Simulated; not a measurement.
**BAs (F-43m): how ε∞ follows the gap**

The empty bands of BAs (F-43m) are shifted up rigidly by Δ, and ε∞ is computed for each shift.

Cell: a, b, c = 3.378, 3.378, 3.378 Å (primitive vectors), 2 atoms.

Method: PBE, independent particles, k-mesh 8×8×8 with interpolation inside its cells, Gaussian parameter 0.1 eV.

Launch of the response step: `dft run input.yaml --threads 4 --pin off --max-ram 8192MiB --backend cpu --events-out ev --progress --plain --runs-dir out`. The series took 13 s in all, on 4 threads of Intel(R) Xeon(R) Platinum 8488C (Sapphire Rapids), on a shared host.

```tsv
Δ (eV)	ε∞
0.00	10.100
0.40	9.497
0.80	8.974
1.20	8.515
1.60	?
2.00	7.745
```

With one effective transition at E₀ and fixed dipole strength, ε∞ − 1 = A/(E₀ + Δ), so 1/(ε∞ − 1) is linear in Δ.

Working, on the rows shown:

| x = Δ (eV) | y = 1/(ε∞ − 1) |
| --- | --- |
| 0 | 0.10989 |
| 0.4 | 0.117689 |
| 0.8 | 0.125408 |
| 1.2 | 0.133067 |
| 2 | 0.148258 |

Means: x̄ = 0.88, ȳ = 0.12686. Σ(x − x̄)(y − ȳ) = 0.0454, Σ(x − x̄)² = 2.368. Slope = 0.0454 / 2.368 = 0.01917; intercept = ȳ − slope · x̄ = 0.10999. Turned back into ε∞, the line misses the rows shown by at most 0.0082.

Q: Fill in the last column of the withheld row.

A: At x = 1.6 the line gives y = 0.14067, that is 8.109. The run gave 8.108, so the interpolation is off by 0.00096, 0.0 % of the range in the table.

Refitted with all rows, the slope is 0.01918 and the intercept 0.10999. These give E₀ = intercept/slope = 5.7 eV, far above the least direct gap of 3.28 eV: most of the screening comes from transitions well over the edge. Over the first step ε∞ falls by 15 % per eV. Excitons are left out and so are local fields; PBE gaps are as a rule too small. Spin-orbit coupling is left out.

[Logs are printed without paths, hosts, clocks, repeated set-up lines and the standing remarks that a program may print on its own settings, such as how far it seeks lower states.]
